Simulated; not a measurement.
**BeTe: second-harmonic generation and kin**

How strongly does BeTe double the frequency of light? The cell comes from an older database entry, whose edges can differ from later determinations, mostly by under a per cent.

Method: DFT, PBE, plane-wave PAW, default files, scalar-relativistic, independent-particle optical response without local fields.

Report form: the programs' logs are mostly left out.

The database entry behind the starting cell differs from later determinations by our own check (an axis about 1.5 % short against later determinations), so it need not match the best structure at ambient conditions.

**1. The starting structure**

Symmetry: F-43m, No. 216, cubic system. Conventional cell: a = 5.540 Å, b = 5.540 Å, c = 5.540 Å, α = 90.00°, β = 90.00°, γ = 90.00°. Te has 4 Be at 2.40 Å nearest. Nearest to Be lie 4 Te at 2.40 Å. Farther neighbours and most contacts between anions are not listed.

**2. Ground state and bands**

The self-consistent density comes first; it also tells whether there is a gap, which decides the occupations and the need for a Drude term.

This step: DFT, PBE, plane-wave PAW, default files, scalar-relativistic, ground state.

input.yaml

```yaml
crystal:
  lattice:
    - [0.0, 2.77, 2.77]
    - [2.77, 0.0, 2.77]
    - [2.77, 2.77, 0.0]
  atoms:
    - { symbol: Te, position: [0.75, 0.75, 0.75] }
    - { symbol: Be, position: [0.0, 0.0, 0.0] }
kpoints:
  mp_grid: { grid: [7, 7, 7] }
  band_path:
    path:
      - [[0.0, 0.0, 0.0], [0.5, 0.0, 0.5], [0.5, 0.25, 0.75], [0.375, 0.375, 0.75], [0.0, 0.0, 0.0], [0.5, 0.5, 0.5], [0.625, 0.25, 0.625], [0.5, 0.25, 0.75], [0.5, 0.5, 0.5], [0.375, 0.375, 0.75]]
      - [[0.625, 0.25, 0.625], [0.5, 0.0, 0.5]]
    npoints: 6
scf:
  occupations: { method: fermi_dirac, width: 0.05 }
  n_extra_bands: 6
hamiltonian:
  xc: pbe
  pseudopotentials: { kind: paw }
output:
  forces: true
  stress: true
  populations: true
  write_bands: true
  write_density: true
  write_potential: true
  elf: true
  volumetric_format: npy
```

Launch:

```console
$ dft run input.yaml --threads 4 --pin off --max-ram 8192MiB --backend cpu --events-out ev --progress --plain --runs-dir out
```

Wall time 0.65 s (4 threads of AMD EPYC 9R14 (Zen 4), shared host); peak memory 0.4 GiB.

Read-outs, printed or worked out from the files:

```
free energy                  : -7073.4064 eV
Fermi energy                 : 9.039 eV
gap by band count            : 1.925 eV
electrons                    : 18
symmetry operations          : 24
pressure                     : 4.289 GPa
gap on the k-mesh            : 1.925 eV
volume                       : 42.51 Å³
gap on the path              : 1.863 eV
least direct gap on the path : 3.586 eV
```

There is a gap, 1.86 eV on the path. The cell is left with a pressure of 4.3 GPa, as it stands unrelaxed at this level.

**3. Spectrum**

The spectrum is a sum over vertical transitions between filled and empty bands at the fixed density, so many empty bands are needed.

This step: DFT, PBE, plane-wave PAW, default files, scalar-relativistic, independent-particle optical response without local fields.

input.yaml, the sections that differ from step 2:

```yaml
kpoints:
  mp_grid: { grid: [7, 7, 7] }
scf:
  occupations: { method: fixed }
output:
  optics:
    e_range: [0, 20]
    de: 0.05
    sigma: 0.15
    nscf_kmesh: { grid: [8, 8, 8] }
    bands: { spectra_wanted_up_to: 20 }
# crystal, hamiltonian: as in step 2
```

Wall time 3.4 s (4 threads); peak memory 0.61 GiB.

Numbers from this step:

```
electronic dielectric constant ε∞, mean over x, y and z (by symmetry where fewer were run)                                                          : 8.080
absorption onset, first axis (α over 10⁴ cm⁻¹, or the direct gap if that lies higher)                                                               : 3.585 eV
main peak of Im epsilon, first axis                                                                                                                 : 5.117 eV
photocurrent from vertical transitions in a film 500 nm thick on a perfect mirror (two passes), AM1.5G, no front reflection, all carriers collected : 0.3149 mA/cm²
least direct gap on the mesh                                                                                                                        : 3.585 eV
bands summed                                                                                                                                        : 30
spectra valid up to                                                                                                                                 : 28.02 eV
program's estimate of the k-sum error in Im epsilon                                                                                                 : 0.27 %
electrons in the f-sum                                                                                                                              : 13.23
```

Im ε, any direction against photon energy; read off at these points:

```csv
photon energy (eV),"Im ε, any direction"
3.00,0
3.50,0.384
4.00,6.81
4.50,14.5
5.00,31.0
5.10,36.2
5.50,17.7
6.00,13.5
6.50,9.20
7.00,6.25
7.50,4.65
8.00,3.44
8.50,2.53
9.00,2.43
9.50,1.93
10.00,1.62
10.50,1.44
11.00,1.20
11.50,1.01
12.00,0.910
12.50,0.747
13.00,0.698
13.50,0.619
14.00,0.555
14.50,0.529
15.00,0.496
15.50,0.422
16.00,0.372
16.50,0.302
17.00,0.264
17.50,0.209
18.00,0.162
18.50,0.171
19.00,0.140
19.50,0.163
20.00,0.175
```

The Im ε, any direction has its highest peak at 5.1 eV. 

**4. Second-order susceptibility**

Perturbation theory gives the static χ(2) as a third derivative of the energy, with local fields and without empty bands; it vanishes with a centre of inversion.

This step: DFT, PBE, plane-wave PAW, default files, scalar-relativistic, static second-order response by perturbation theory.

input.yaml, the sections that differ from step 3:

```yaml
dielectric:
  raman: true
# crystal, kpoints, scf, hamiltonian: as in step 3
# output: removed
```

The job ended after 25 s (4 threads; peak memory 0.74 GiB).

This step gave:

* largest chi(2) component at low energy: 11.80 pm/V

Static second-order susceptibility; symmetry ties some of these components together. Chi2, by row:

```
component  χ(2) (pm/V)  d (pm/V)
      xyz        -11.8      -5.9
```

**5. Outcome**

```json
{
 "gap on the path": "1.86 eV",
 "least direct gap on the path": "3.59 eV",
 "electronic dielectric constant ε∞, mean over x, y and z (by symmetry where fewer were run) (independent particles)": "8.08",
 "absorption onset, first axis (α over 10⁴ cm⁻¹, or the direct gap if that lies higher)": "3.59 eV",
 "main peak of Im epsilon, first axis": "5.12 eV",
 "photocurrent from vertical transitions in a film 500 nm thick on a perfect mirror (two passes), AM1.5G, no front reflection, all carriers collected": "0.315 mA/cm²",
 "largest chi(2) component at low energy (second-order susceptibility)": "11.8 pm/V"
}
```

In words: The largest component at low energy is 11.8 pm/V. In the base spectrum excitons and phonon-assisted transitions are missing, and so are local fields; PBE gaps are as a rule too small, which pulls the onset down and ε∞ up. In the base run ε includes the program's bounded estimate of what the bands above those summed add. Spin-orbit coupling is left out although heavy atoms are present.

[Logs are printed without paths, hosts, clocks, repeated set-up lines and the standing remarks that a program may print on its own settings, such as how far it seeks lower states.]

[Hosts, paths, dates, database ids (printed as entryN), source tags and the programs' standing remarks are cut or masked in the printed files.]
